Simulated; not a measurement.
# NaMgF3, mode at q = (-0.5, -0.5, -0.5) of 122.8i cm⁻¹, pattern of space group no. 167: energy from the parent against largest atomic shift, fitted and tested on a withheld row

The database entry behind the starting cell lists a temperature of 1273 K, so it need not match the best structure at ambient conditions.

System: NaMgF3, mode at q = (-0.5, -0.5, -0.5) of 122.8i cm⁻¹, pattern of space group no. 167, 2 Na, 2 Mg and 6 F in the cell. Cell as run: a = 5.527, b = 5.527, c = 5.527 Å, angles 90.0, 60.0, 60.0°, 10 atoms. From the study “NaMgF3 (Neighborite, Pm-3m): following an unstable mode”.

Method: DFT PBEsol, scalar-relativistic, plane waves, PAW; PAW set soft_1. Settings shared by all rows: cutoff 420 eV. Each path keeps the symmetry of its pattern, so a lower phase may lie along a pattern not tried.

Computed values, one withheld:

```
largest atomic shift (Å)  energy from the parent (meV/atom)
                       0                               0.00
                    0.04                              -0.50
                    0.08                              -1.99
                    0.14                                  ?
                    0.22                             -13.32
                    0.32                             -23.64
                    0.45                             -30.50
                     0.6                              -9.71
```

Q: Choose a law, fit it, and give the withheld energy from the parent (largest atomic shift = 0.14 Å).

**Law.** Measured from the parent, where it is zero, the energy is expanded in even powers of the amplitude, as for a mode whose two signs are alike. In symbols, E = c2 u² + c4 u⁴ + c6 u⁶, with energy from the parent in meV/atom.

**Fit.** Least squares on 6 rows gives c2 = -314.684, c4 = 824.578 and c6 = -70.509.

```
largest atomic shift (Å)  computed      fit  computed − fit
                    0.04     -0.50   -0.501           0.001
                    0.08     -1.99   -1.980          -0.010
                    0.22    -13.32  -13.307          -0.013
                    0.32    -23.64  -23.653           0.013
                    0.45    -30.50  -30.496          -0.004
                     0.6     -9.71   -9.711           0.001
```

The quadratic term is negative, so the parent is unstable along this mode; the fit's minimum lies at u = 0.442 Å, 30.5 meV/atom down.

**Prediction.** At largest atomic shift = 0.14 Å the law predicts -5.852 meV/atom. The computed value is -5.87 meV/atom, 0.018 below the prediction. The row lies between fitted rows, so this is an interpolation. The miss is 2.1 times the rms residual of the fit, 0.009.

Measured cost of this study's runs, whether or not they are used above (PBEsol, NaMgF3, cutoff 420 eV), all on 4 threads of Intel Xeon Platinum 8488C (Sapphire Rapids), shared host:

| run | atoms | k-mesh | q-mesh | runs | wall time |
| --- | --- | --- | --- | --- | --- |
| SCF | 5 | 6×6×6 | – | 1 | 7.1 s |
| cell relaxation | 5 | 6×6×6 | – | 1 | 4.1 s |
| cell relaxation | 5 | 8×8×8 | – | 1 | 3 s |
| DFPT phonons and Raman tensors | 5 | 8×8×8 | – | 1 | 79 s |
| DFPT phonons | 5 | 8×8×8 | 4×4×4 | 3 | 5.6 to 6 min each |
| SCF | 5 | 8×8×8 | – | 2 | 0.68 to 0.7 s each |
| SCF | 10 | 6×6×6 | – | 16 | 1.2 to 3.8 s each |
| cell relaxation | 10 | 6×6×6 | – | 2 | 3.9 to 18 s each |
| DFPT phonons | 10 | 6×6×6 | – | 1 | 2.6 min |

[Logs are printed without paths, hosts, clocks, repeated set-up lines and the standing remarks that a program may print on its own settings, such as how far it seeks lower states.]

[Hosts, paths, dates, database ids (printed as entryN), source tags and the programs' standing remarks are cut or masked in the printed files.]
